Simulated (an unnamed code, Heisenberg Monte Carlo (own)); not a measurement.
# From J_ij to an ordering temperature, by hand: NiF2

Given the computed couplings of NiF2, work out by hand what they imply, and check the program's own numbers.

Method: LDA; plane-wave spin-polarised DFT, collinear, default PAW files, exchange couplings from one run's states, in the unnamed code.

In doubt: couplings from runs with rigid moments are approximate, which bears on exchange couplings and what follows from them.

**1. Starting point**

Symmetry: Pnnm, No. 58, orthorhombic system. Conventional cell: a = 4.585 Å, b = 4.676 Å, c = 3.080 Å, α = 90.00°, β = 90.00°, γ = 90.00°. Nearest to Ni lie 6 F at 1.99 to 2.01 Å. Nearest to F lie 3 Ni at 1.99 to 2.01 Å. Farther neighbours and most contacts between anions are not listed.

**2. What the run gave**

The input, input.yaml:

```yaml
crystal:
  lattice:
    - [4.58494077, 0.0, 0.0]
    - [0.0, 4.67632614, 0.0]
    - [0.0, 0.0, 3.0795428]
  atoms:
    - { symbol: Ni, position: [0.0, 0.0, 0.0], spin: 1.5 }
    - { symbol: Ni, position: [0.5, 0.5, 0.5], spin: -1.5 }
    - { symbol: F, position: [0.28789257, 0.31916763, 0.0] }
    - { symbol: F, position: [0.21210743, 0.81916763, 0.5] }
    - { symbol: F, position: [0.71210743, 0.68083237, 0.0] }
    - { symbol: F, position: [0.78789257, 0.18083237, 0.5] }
magnetization:
  spin_polarized: true
kpoints:
  mp_grid: { grid: [6, 6, 10] }
  band_path:
    path:
      - [0.0, 0.0, 0.0]
      - [0.0, 0.0, -0.5]
      - [0.0, 0.5, -0.5]
      - [0.0, 0.5, 0.0]
      - [0.0, 0.0, 0.0]
      - [-0.5, 0.5, 0.0]
      - [-0.5, 0.5, -0.5]
    npoints: 11
hamiltonian:
  xc: lda
scf:
  occupations: { method: fermi_dirac, width: 0.1 }
  lower_state_search: "off"
output:
  write_bands: true
  eigenstates:
    nscf_kmesh: { grid: [8, 6, 10] }
    top_band: c64
    exchange_couplings: { magnetic: [{ species: Ni }] }
checkpoint:
  read: ground.run
```

Run with:

```console
$ dft run input.yaml --threads 4 --pin off --max-ram 8192MiB --backend cpu --events-out ev --progress --plain --runs-dir out
```

Numbers of over 12 decimals in the logs are rounded to 6 here.

The program printed:

```text
[...]
k-point 0 ↑: bands = [... 28 lower, 5.8370, 6.4203, 6.8502, 6.9033, 8.2693, 8.2893, 9.8706, 15.4525, ... 5 higher]
  k-point 1 ↑: bands = [... 28 lower, 5.8272, 6.4769, 6.8042, 6.8767, 8.1865, 8.2414, 10.1973, 15.7438, ... 5 higher]
  k-point 2 ↑: bands = [... 28 lower, 5.7942, 6.5795, 6.7272, 6.8036, 8.0128, 8.1127, 11.0611, 16.5134, ... 5 higher]
  k-point 119 ↓: bands = [... 28 lower, 6.1452, 6.4673, 6.5078, 6.5676, 7.7506, 8.0374, 15.2820, 15.5202, ... 5 higher]
[key lines of the parts left out:]
SCF converged after 2 iterations
Magnetization: -0.0000 μB (32.0000 up, 32.0000 down)
Free energy (F): -14719.957665 eV
Fermi energy:    7.323426 eV
```

Wall time 12 min (4 threads of Arm Neoverse V1, shared host); peak memory 1.8 GiB; 49 min of CPU time.

This run about the antiferromagnetic state, at constrained moments, gave the couplings below. The convention is E = −Σ J_ij e_i·e_j over ordered pairs of unit vectors, so every pair counts twice and J > 0 favours parallel moments. The Ni atoms that carry the moments see the same couplings, so one of them stands for all; s is +1 for neighbours whose moment is parallel in this state and −1 for opposed ones.

| distance (Å) | neighbours z | s | J (meV) |
| --- | --- | --- | --- |
| 3.08 | 2 | +1 | -1.62 |
| 3.62 | 8 | -1 | -3.55 |

Shells beyond 3.62 Å are left out: from this cut on the running sum stays, over the next shells, within 2.5 % of the sum out to 11.3 Å, so closeness to the program's value is partly built in; the exercise shows the formula.

**3. The molecular field**

Replace the neighbours of one spin by their thermal mean, ⟨e_j⟩ = s_j m ẑ. Since each pair enters the energy twice, the spin feels E = −h e_z with h = 2 J₀ m and J₀ = Σ z s J. A classical unit vector in this field has m = L(h/k_BT), and the Langevin function starts as L(x) ≈ x/3. A solution with m ≠ 0 first appears where 2 J₀/(3 k_BT) = 1.

| distance (Å) | z × s × J | term (meV) | running J₀ (meV) | 2 J₀/3k_B (K) |
| --- | --- | --- | --- | --- |
| 3.08 | 2 × (+1) × (-1.62) | -3.24 | -3.24 | -25.1 |
| 3.62 | 8 × (-1) × (-3.55) | 28.4 | 25.2 | 195 |

With k_B = 0.08617 meV/K: T = 2 × 25.16 / (3 × 0.08617) = 195 K. The program, summing all shells, gives 197 K.

**4. A check against total energies**

The energy of a collinear order is −Σ z s J a spin, with the signs s of that order. Summed by program over every pair out to 11.3 Å, against the free energies of self-consistent runs at a smearing of 0.1 eV (meV a magnetic atom, above «antiferro +−»; q in fractions of the reciprocal vectors of the smallest cell):

| typed order | from the couplings | self-consistent | largest moment (μB) |
| --- | --- | --- | --- |
| antiferro q=(0,0,1/2) +−+− | 21.6 | 26.4 | 1.55 |
| antiferro q=(1/2,1/2,0) +−+− | 28.0 | 34.0 | 1.58 |
| ferro ++ | 57.2 | 72.2 | 1.64 |

**5. Summary of results**

```
J₀ from the table                     : 25.2 meV
mean-field temperature by hand        : 195 K
mean-field temperature of the program : 197 K
```

The table gives J₀ = 25.2 meV and a mean-field temperature of 195 K, 1.3 % from the program's value. Summed by distance, the neighbours at 3.62 Å support the order most, with 28.4 meV. The negative terms, 1 of 2, work against the order and lower J₀ by 3.24 meV together. The couplings miss the energies of the other orders by up to 21 %; leaving out the last 1 Å of pairs moves the sums by up to 0.0103 meV. Fluctuations lower the estimate: 133 K by Tyablikov, 137 K by Monte Carlo (own code), smoothed heat-capacity peak and 149 K by its susceptibility peak, against 197 K in mean field.

Caveats: Couplings at another state differ pair by pair by 31 % of their summed size (both at rigid moments); this tests the other formula, not the couplings tabled. In sibling runs with other settings (the kind of rotation and the Hubbard U; 6 of 6 at rigid moments) the mean-field temperature, where this order stays the lowest by its couplings, runs from 50.9 to 215 K. This exercise is set only for crystals whose listed pairs give the program's mean-field value within 4 %, so that agreement is no test of the method. Temperatures are for classical spins of fixed length. The cell is a computed entry of a database, at its computed volume; whether it is the phase that this substance takes at low temperature was not checked, so the results belong to this structure alone. The program's own search for lower states was off in the run that this rests on.

[Logs and program files are shortened in this print: banners, set-up blocks, solver, clock and traceback lines can be left out without a mark of their own.]

[Logs are printed without paths, hosts, clocks, repeated set-up lines and the standing remarks that a program may print on its own settings, such as how far it seeks lower states.]

[Hosts, paths, dates, database ids (printed as entryN), source tags and the programs' standing remarks are cut or masked in the printed files.]

[Where a cell is said to come from a database of computed structures, the database is the Materials Project.]
